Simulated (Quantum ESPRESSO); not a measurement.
# SnS2 (Berndtite-2T): functionals and potentials for phonons

How much do the vibrations of SnS2 (Berndtite-2T) move from one level of theory to another?

Program: Quantum ESPRESSO 7.5. Level of theory: DFT LDA, scalar-relativistic, plane waves, PseudoDojo norm-conserving pseudopotentials. Results are calculated unless marked as measured.

Experimental background.

For SnS2, 1T layered (bulk crystal), “Stress-Tuned Optical Transitions in Layered 1T-MX2 (M=Hf, Zr, Sn; X=S, Se) Crystals” (2022, pmc:9565717) quotes earlier work: lattice constant a (a, quoted experimental value) 3.65 Å [Literature value; measurement temperature not stated.]; lattice constant c (c, quoted experimental value) 5.9 Å [Literature value; measurement temperature not stated.].

“Low-Frequency Raman Spectroscopy of Few-Layer 2H-SnS2” (2018, arxiv:1807.02214) quotes from earlier work for SnS2, 2H-SnS2 (trigonal, CdI2 type) (bulk 2H-SnS2 from literature): Raman mode (Eg, bulk) 205.5 cm⁻¹ [literature value quoted in the introduction]; Raman mode (A1g, bulk) 315 cm⁻¹ [literature value quoted in the introduction].

This is a report of a sequence of runs, with most program output left out.

The database entry behind the starting cell differs from later determinations by our own check (c about 0.5 % short), so it need not match the best structure at ambient conditions.

### 1. Starting point

It takes space group P-3m1 (No. 164, trigonal). The conventional cell has a = 3.639 Å, b = 3.639 Å, c = 5.868 Å, α = 90.00°, β = 90.00°, γ = 120.00°. Nearest to Sn lie 6 S at 2.56 Å. Nearest to S lie 3 Sn at 2.56 Å. Farther neighbours and most contacts between anions are not listed.

### 2. A first look

A cheap run with smearing and empty bands tells whether the crystal has a gap, which decides between fixed occupations and smearing later on.

Contents of probe.in:

```
&CONTROL
  calculation = 'scf'
  prefix      = 'x'
  outdir      = './tmp'
  pseudo_dir  = './pseudo'
  tprnfor     = .true.
  tstress     = .true.
  verbosity   = 'high'
/
&SYSTEM
  ibrav       = 4
  celldm(1)   = 6.87671337
  celldm(3)   = 1.61253092
  nat         = 3
  ntyp        = 2
  ecutwfc     = 72.0
  occupations = 'smearing'
  smearing    = 'gaussian'
  degauss     = 0.01
/
&ELECTRONS
  conv_thr         = 1.0d-07
  mixing_beta      = 0.7
  electron_maxstep = 100
/
ATOMIC_SPECIES
 Sn    118.7100  Sn.upf
 S      32.0600  S.upf
ATOMIC_POSITIONS crystal
 Sn     0.000000000   0.000000000   0.000000000
 S      0.333333330   0.666666670   0.250000000
 S      0.666666670   0.333333330   0.750000000
K_POINTS automatic
 6 6 4 0 0 0
```

The run is started by

```sh
OMP_NUM_THREADS=1 mpirun -n 4 pw.x -nk 4 -in probe.in > probe.out
```

The job ended after 6.4 s (4 MPI ranks of Arm Neoverse V2, shared host; 25 s of CPU time).

Numbers from this step:

```
volume per atom   : 22.43 Å³
pressure          : -0.5153 GPa
gap on the k-mesh : 1.265 eV
```

A gap of 1.3 eV opens on this mesh, so the crystal is taken as an insulator; the start stands at -0.52 GPa.

### 3. Relaxation

The relaxation runs at a cutoff a fifth above that of the response, since stress converges more slowly with the basis than frequencies do. Forces and stress are brought to rest with tight thresholds.

Contents of relax.in:

```
&CONTROL
  calculation   = 'vc-relax'
  prefix        = 'x'
  outdir        = './tmp'
  pseudo_dir    = './pseudo'
  tprnfor       = .true.
  tstress       = .true.
  forc_conv_thr = 2.0d-05
  etot_conv_thr = 1.0d-07
  nstep         = 40
/
&SYSTEM
  ibrav       = 4
  celldm(1)   = 6.87671337
  celldm(3)   = 1.61253092
  nat         = 3
  ntyp        = 2
  ecutwfc     = 86
  occupations = 'fixed'
  nbnd        = 15
/
&ELECTRONS
  conv_thr         = 1.0d-11
  mixing_beta      = 0.7
  electron_maxstep = 100
/
&IONS
/
&CELL
  press_conv_thr = 0.2
/
ATOMIC_SPECIES
 Sn    118.7100  Sn.upf
 S      32.0600  S.upf
ATOMIC_POSITIONS crystal
 Sn     0.000000000   0.000000000   0.000000000
 S      0.333333330   0.666666670   0.250000000
 S      0.666666670   0.333333330   0.750000000
K_POINTS automatic
 9 9 4 0 0 0
```

The run is started by

```sh
OMP_NUM_THREADS=1 mpirun -n 4 pw.x -nk 4 -in relax.in > relax.out
```

Wall time 3.5 min (4 MPI ranks).

Step by step:

```
step  energy less that of the first step (eV)  largest force (eV/Å)  pressure (GPa)  volume (Å³)
   1                                   0.0000                0.0230           -0.56        67.30
   2                                  -0.0006                0.0460           -0.34        67.10
   3                                  -0.0012                0.0666           -0.10        66.84
   4                                  -0.0017                0.0783            0.15        66.49
   5                                  -0.0024                0.0716            0.33        66.12
   6                                  -0.0030                0.0488            0.37        65.81
   7                                  -0.0039                0.0067            0.29        65.47
   8                                  -0.0047                0.0381            0.09        65.20
   9                                  -0.0052                0.0507           -0.07        65.14
  10                                  -0.0056                0.0372           -0.14        65.13
  11                                  -0.0057                0.0145           -0.09        65.11
  12                                  -0.0057                0.0017           -0.02        65.09
  13                                  -0.0057                0.0001            0.00        65.08
  14                                  -0.0057                0.0001            0.00        65.08
```

```
conventional cell, symmetrised  before  after  change
                         a (Å)   3.639  3.635  -0.1 %
                         b (Å)   3.639  3.635  -0.1 %
                         c (Å)   5.868  5.688  -3.1 %
              volume (Å³/atom)   22.43  21.69  -3.3 %
```

The atoms that moved most (Å, as changes of fractional coordinates times the final cell):

```
atom     dx     dy      dz  length
  S2  0.000  0.000   0.046   0.046
  S3  0.000  0.000  -0.046   0.046
```

The relaxed structure:

```
Sn S
1.0
     3.63475    0.00000    0.00000
    -1.81737    3.14779    0.00000
     0.00000    0.00000    5.68815
Sn S
1 2
Direct
  0.00000 0.00000 0.00000
  0.33333 0.66667 0.25807
  0.66667 0.33333 0.74193
```

The last row of the table of steps is pw.x's closing run on a basis chosen anew for the final cell, so its energy can jump.

Numbers from this step:

```
volume per atom   : 21.69 Å³
pressure          : -0.003000 GPa
gap on the k-mesh : 1.060 eV
```

The volume changes by -3.3 % from the cell with which this run began.

### 4. Ground state

The response is built on this ground state, so it is converged far tighter than an energy would need. With a gap, occupations are fixed, which also allows the response to an electric field.

Contents of scf.in:

```
&CONTROL
  calculation = 'scf'
  prefix      = 'x'
  outdir      = './tmp'
  pseudo_dir  = './pseudo'
  tprnfor     = .true.
  tstress     = .true.
/
&SYSTEM
  ibrav       = 4
  celldm(1)   = 6.86868179
  celldm(3)   = 1.5649356
  nat         = 3
  ntyp        = 2
  ecutwfc     = 72.0
  occupations = 'fixed'
  nbnd        = 15
/
&ELECTRONS
  conv_thr         = 1.0d-12
  mixing_beta      = 0.7
  electron_maxstep = 100
/
ATOMIC_SPECIES
 Sn    118.7100  Sn.upf
 S      32.0600  S.upf
ATOMIC_POSITIONS crystal
 Sn     0.000000000   0.000000000   0.000000000
 S      0.333333333   0.666666667   0.258067835
 S      0.666666667   0.333333333   0.741932165
K_POINTS automatic
 9 9 4 0 0 0
```

The run is started by

```sh
OMP_NUM_THREADS=1 mpirun -n 4 pw.x -nk 4 -in scf.in > scf.out
```

It took 15 s on 4 MPI ranks.

This step gave:

```
pressure : -0.008333 GPa
```

The cell stands at -0.0083 GPa, close enough for phonons.

### 5. Linear response at Γ

At q = 0 one unit cell holds all displacements; symmetry groups them into irreducible representations that are solved one by one. The response to a field gives ε∞ and the Born charges, which polar modes need.

Contents of ph.in:

```
phonons
&INPUTPH
  prefix = 'x'
  outdir = './tmp'
  fildyn = 'g.dyn'
  tr2_ph = 1.0d-18
  epsil  = .true.
/
0.000000000000 0.000000000000 0.000000000000
```

The run is started by

```sh
OMP_NUM_THREADS=1 mpirun -n 4 ph.x -nk 4 -in ph.in > ph.out
```

It took 6.9 min on 4 MPI ranks; 28 min of CPU time.

This step gave:

| Item | Value |
| --- | --- |
| miss of the charge sum rule | 0.02628 e |
| largest acoustic frequency at the zone centre before the sum rule | 1.14 cm⁻¹ |
| highest optical zone-centre mode (no LO-TO term) | 335.8 cm⁻¹ |
| lowest optical zone-centre mode | 205.8 cm⁻¹ |
| mean high-frequency dielectric constant | 9.150 |
| largest Born charge in size (third of the trace) | 4.006 e |

Born charge (rows field, columns displacement), before the sum rule (e), principal values of the symmetric part by kind of site:

```
atom  atoms with these values    low  middle   high   mean
 Sn1                        1   2.09    4.97   4.97   4.01
  S2                        2  -2.50   -2.50  -1.04  -2.01
```

In full for S2:

```
-2.50  0.00  0.00
 0.00 -2.50  0.00
 0.00  0.00 -1.04
```

High-frequency dielectric tensor:

```
9.67 0.00 0.00
0.00 9.67 0.00
0.00 0.00 8.12
```

The acoustic modes at Γ come out as far as 1.1 cm⁻¹ from zero, where they should vanish, a small numerical error; the Born charges miss their sum rule by 0.026 e, which is fair.

### 6. Zone-centre analysis

A rigid shift of the crystal must cost nothing, but grids and finite bases break this; the acoustic sum rule is imposed before the matrix is diagonalised again. With Born charges the intensities follow, and the static dielectric tensor.

Contents of dynmat.in:

```
&INPUT
  fildyn = 'g.dyn'
  asr    = 'crystal'
  fileig = 'dynmat.eig'
  lperm  = .true.
/
```

The run is started by

```sh
dynmat.x -in dynmat.in > dynmat.out
```

It took 0.47 s on 1 thread.

This step gave:

| Quantity | Value |
| --- | --- |
| mean static dielectric constant | 16.45 |

Unit eigenvectors of the mass-weighted matrix after the sum rule; no LO-TO term. Modes at Γ, with each element's share of the kinetic energy:

```
mode  frequency (cm⁻¹)  symmetry  Sn %  S %
   1               0.0  acoustic    65   35
   2               0.0  acoustic    65   35
   3               0.0  acoustic    65   35
   4             205.8        Eu    35   65
   5             205.8        Eu    35   65
   6             213.2        Eg     0  100
   7             213.2        Eg     0  100
   8             306.9       A1g     0  100
   9             335.8       A2u    35   65
```

Displacements in mode 4 (205.8 cm⁻¹), the largest set to 1:
```
Sn1  0.54  0.48  0.00
S2  -1.00 -0.89  0.00
S3  -1.00 -0.89  0.00
```

Displacements in mode 8 (306.9 cm⁻¹), the largest set to 1:
```
Sn1  0.00  0.00  0.00
S2   0.00  0.00  1.00
S3   0.00  0.00 -1.00
```

Degenerate modes summed, no LO-TO term. Lines of the infrared spectrum (strongest = 100):

```
position (cm⁻¹)  lines merged  label  IR intensity, relative
            206             2     Eu                     100
            213             2     Eg                     0.0
            307             1    A1g                     0.0
            336             1    A2u                     8.8
```

Static dielectric tensor (ions relaxed, fixed cell):

```
20.27  0.00  0.00
 0.00 20.27  0.00
 0.00  0.00  8.82
```

The rule moves no optical mode by more than 0.1 cm⁻¹.

### 7. The LO-TO splitting (1 0 0)

A longitudinal polar mode sets up a macroscopic field that stiffens it; the term hangs on the direction from which q goes to zero.

Contents of dynmat.in:

```
&INPUT
  fildyn = 'g.dyn'
  asr    = 'crystal'
  fileig = 'dynmat.eig'
  q(1)   = 1.0
  q(2)   = 0.0
  q(3)   = 0.0
/
```

The run is started by

```sh
dynmat.x -in dynmat.in > dynmat.out
```

Run time: 0.47 s. Hardware: 1 thread.

This step gave:

```yaml
highest_mode_moved_by_the_lo_to_term: 298.1 cm⁻¹
```

Zone-centre frequencies as printed; negative means imaginary. Modes:

```
mode  frequency (cm⁻¹)
   1                 0
   2                 0
   3                 0
   4             205.8
   5             213.2
   6             213.2
   7             298.1
   8             306.9
   9             335.8
```

The field moves one mode, from 206 to 298 cm⁻¹; the others stay.

### 8. The LO-TO splitting (0 0 1)

Contents of dynmat.in:

```
&INPUT
  fildyn = 'g.dyn'
  asr    = 'crystal'
  fileig = 'dynmat.eig'
  q(1)   = 0.0
  q(2)   = 0.0
  q(3)   = 1.0
/
```

The run is started by

```sh
dynmat.x -in dynmat.in > dynmat.out
```

The job ended after 0.47 s (1 thread).

Read from the output:

- highest mode moved by the LO-TO term: 350.0 cm⁻¹

Zone-centre frequencies as printed; negative means imaginary. Modes:

```
mode  frequency (cm⁻¹)
   1                 0
   2                 0
   3                 0
   4             205.8
   5             205.8
   6             213.2
   7             213.2
   8             306.9
   9               350
```

The field moves one mode, from 336 to 350 cm⁻¹; the others stay.

### 9. The LO-TO splitting (1 1 1)

Contents of dynmat.in:

```
&INPUT
  fildyn = 'g.dyn'
  asr    = 'crystal'
  fileig = 'dynmat.eig'
  q(1)   = 1.0
  q(2)   = 1.0
  q(3)   = 1.0
/
```

The run is started by

```sh
dynmat.x -in dynmat.in > dynmat.out
```

Run time: 0.47 s. Hardware: 1 thread.

Read from the output:

- highest mode moved by the LO-TO term: 343.3 cm⁻¹

Zone-centre frequencies as printed; negative means imaginary. Modes:

```
mode  frequency (cm⁻¹)
   1                 0
   2                 0
   3                 0
   4             205.8
   5             213.2
   6             213.2
   7               270
   8             306.9
   9             343.3
```

The field moves 2 modes; the highest of them now lies at 343 cm⁻¹, where the highest that moved away lay at 336.

### 10. Relaxing the cell and atoms, PBEsol, PseudoDojo NC

Each level has its own equilibrium cell, and frequencies belong to that cell.

The potential files change with the level, under the same file names as before.

This step: DFT PBEsol, scalar-relativistic, plane waves, PseudoDojo norm-conserving pseudopotentials (Quantum ESPRESSO 7.5).

relax.in: that of step 3 with these lines changed.

```diff
@@ -13,4 +13,4 @@
   ibrav       = 4
-  celldm(1)   = 6.87671337
-  celldm(3)   = 1.61253092
+  celldm(1)   = 6.86868179
+  celldm(3)   = 1.5649356
   nat         = 3
@@ -36,4 +36,4 @@
  Sn     0.000000000   0.000000000   0.000000000
- S      0.333333330   0.666666670   0.250000000
- S      0.666666670   0.333333330   0.750000000
+ S      0.333333333   0.666666667   0.258067835
+ S      0.666666667   0.333333333   0.741932165
 K_POINTS automatic
```

The run is started by

```sh
OMP_NUM_THREADS=1 mpirun -n 4 pw.x -nk 4 -in relax.in > relax.out
```

Elapsed: 4 min, on 4 MPI ranks.

Step by step:

```
step  energy less that of the first step (eV)  largest force (eV/Å)  pressure (GPa)  volume (Å³)
   1                                   0.0000                0.1081            2.08        65.08
   2                                  -0.0069                0.0200            1.02        65.77
   3                                  -0.0095                0.1136            0.15        66.47
   4                                  -0.0103                0.1207           -0.04        66.72
   5                                  -0.0112                0.1133           -0.14        66.95
   6                                  -0.0124                0.0945           -0.20        67.23
   7                                  -0.0140                0.0627           -0.23        67.60
   8                                  -0.0157                0.0160           -0.21        68.10
   9                                  -0.0172                0.0396           -0.12        68.75
  10                                  -0.0182                0.0664           -0.03        69.23
  11                                  -0.0197                0.0717            0.07        69.82
  12                                  -0.0206                0.0383            0.08        70.15
  13                                  -0.0207                0.0081            0.02        70.15
  14                                  -0.0207                0.0005            0.00        70.10
  15                                  -0.0207                0.0006           -0.01        70.06
  16                                  -0.0207                0.0003            0.00        70.05
  17                                  -0.0209                0.0003            0.00        70.05
```

```
conventional cell, symmetrised  before  after  change
                         a (Å)   3.635  3.655  +0.6 %
                         b (Å)   3.635  3.655  +0.6 %
                         c (Å)   5.688  6.054  +6.4 %
              volume (Å³/atom)   21.69  23.35  +7.6 %
```

The atoms that moved most (Å, as changes of fractional coordinates times the final cell):

```
atom     dx     dy      dz  length
  S2  0.000  0.000  -0.086   0.086
  S3  0.000  0.000   0.086   0.086
```

The relaxed structure:

```xyz
3
Lattice="3.6554 0.0000 0.0000 -1.8277 3.1656 0.0000 0.0000 0.0000 6.0538" Properties=species:S:1:pos:R:3 pbc="T T T"
Sn    0.0000    0.0000    0.0000
S     0.0000    2.1104    1.4760
S     1.8277    1.0552    4.5779
```

Numbers from this step:

- volume per atom: 23.35 Å³
- pressure: -0.002333 GPa
- gap on the k-mesh: 1.429 eV

The volume changes by +7.6 % from the cell with which this run began.

### 11. Ground state, PBEsol, PseudoDojo NC

scf.in: that of step 4 with these lines changed.

```diff
@@ -10,4 +10,4 @@
   ibrav       = 4
-  celldm(1)   = 6.86868179
-  celldm(3)   = 1.5649356
+  celldm(1)   = 6.90764515
+  celldm(3)   = 1.6561522
   nat         = 3
@@ -28,4 +28,4 @@
  Sn     0.000000000   0.000000000   0.000000000
- S      0.333333333   0.666666667   0.258067835
- S      0.666666667   0.333333333   0.741932165
+ S      0.333333333   0.666666667   0.243808753
+ S      0.666666667   0.333333333   0.756191247
 K_POINTS automatic
```

The run is started by

```sh
OMP_NUM_THREADS=1 mpirun -n 4 pw.x -nk 4 -in scf.in > scf.out
```

It took 17 s on 4 MPI ranks.

Read from the output:

```
pressure : -0.007667 GPa
```

### 12. Zone-centre response, PBEsol, PseudoDojo NC

It starts from a fresh copy of the ground state of step 11.

ph.in is that of step 5.

The run is started by

```sh
OMP_NUM_THREADS=1 mpirun -n 4 ph.x -nk 4 -in ph.in > ph.out
```

It took 7.7 min on 4 MPI ranks.

Numbers from this step:

| Quantity | Value |
| --- | --- |
| miss of the charge sum rule | 0.02067 e |
| largest acoustic frequency at the zone centre before the sum rule | -8.05 cm⁻¹ |
| highest optical zone-centre mode (no LO-TO term) | 338.6 cm⁻¹ |
| lowest optical zone-centre mode | 200.4 cm⁻¹ |
| mean high-frequency dielectric constant | 7.629 |
| largest Born charge in size (third of the trace) | 3.830 e |

Born charge (rows field, columns displacement), before the sum rule (e), principal values of the symmetric part by kind of site:

```
atom  atoms with these values    low  middle   high   mean
 Sn1                        1   1.67    4.91   4.91   3.83
  S2                        2  -2.47   -2.47  -0.84  -1.92
```

In full for S2:

```
-2.47  0.00  0.00
 0.00 -2.47  0.00
 0.00  0.00 -0.84
```

The acoustic modes at Γ come out as far as 8.1 cm⁻¹ from zero, where they should vanish, a small numerical error; the Born charges miss their sum rule by 0.021 e, which is fair.

### 13. Zone-centre analysis, PBEsol, PseudoDojo NC

Contents of dynmat.in:

```
&INPUT
  fildyn = 'g.dyn'
  asr    = 'crystal'
  fileig = 'dynmat.eig'
  lperm  = .true.
/
```

The run is started by

```sh
dynmat.x -in dynmat.in > dynmat.out
```

It took 0.47 s on 1 thread.

This step gave:

* highest optical zone-centre mode (no LO-TO term): 338.4 cm⁻¹
* mean static dielectric constant: 14.34

Unit eigenvectors of the mass-weighted matrix after the sum rule; no LO-TO term. Modes at Γ, with each element's share of the kinetic energy:

```
mode  frequency (cm⁻¹)  symmetry  Sn %  S %
   1               0.0  acoustic    65   35
   2               0.0  acoustic    65   35
   3               0.0  acoustic    65   35
   4             200.4        Eg     0  100
   5             200.4        Eg     0  100
   6             203.5        Eu    35   65
   7             203.5        Eu    35   65
   8             303.4       A1g     0  100
   9             338.4       A2u    35   65
```

With PBEsol and PseudoDojo NC the highest optical mode lies at 338 cm⁻¹, +0.8 % from the first level, in a cell 7.6 % larger.

### 14. A frozen mode, PBEsol, PseudoDojo NC

The atoms are moved along one mode, by 0.015 Å at most in any Cartesian component, and the restoring forces give its frequency without the response code: a check of the response kernel of this functional.

Contents of frozen.in:

```
&CONTROL
  calculation = 'scf'
  prefix      = 'x'
  outdir      = './tmp'
  pseudo_dir  = './pseudo'
  tprnfor     = .true.
/
&SYSTEM
  ibrav       = 4
  celldm(1)   = 6.90764515
  celldm(3)   = 1.6561522
  nat         = 3
  ntyp        = 2
  ecutwfc     = 72.0
  occupations = 'fixed'
  nbnd        = 15
/
&ELECTRONS
  conv_thr         = 1.0d-11
  mixing_beta      = 0.7
  electron_maxstep = 100
/
ATOMIC_SPECIES
 Sn    118.7100  Sn.upf
 S      32.0600  S.upf
ATOMIC_POSITIONS crystal
 Sn     0.000000000   0.000000000   0.001338271
 S      0.333333333   0.666666667   0.241330990
 S      0.666666667   0.333333333   0.753713483
K_POINTS automatic
 9 9 4 0 0 0
```

The run is started by

```sh
OMP_NUM_THREADS=1 mpirun -n 4 pw.x -nk 4 -in frozen.in > frozen.out
```

Run time: 16 s. Hardware: 4 MPI ranks; 63 s of CPU time.

Read from the output:

* gap on the k-mesh: 1.427 eV
* frequency from the forces: 338.5 cm⁻¹
* frequency from linear response: 338.4 cm⁻¹

The forces give 338.5 cm⁻¹ against 338.4 cm⁻¹ from linear response after the sum rule.

[end of part 1 of 2]

[Host names and launcher messages were left out of these logs when they were recorded.]

[Logs are printed without paths, hosts, clocks, repeated set-up lines and the standing remarks that a program may print on its own settings, such as how far it seeks lower states.]

[Hosts, paths, dates, database ids (printed as entryN), source tags and the programs' standing remarks are cut or masked in the printed files.]
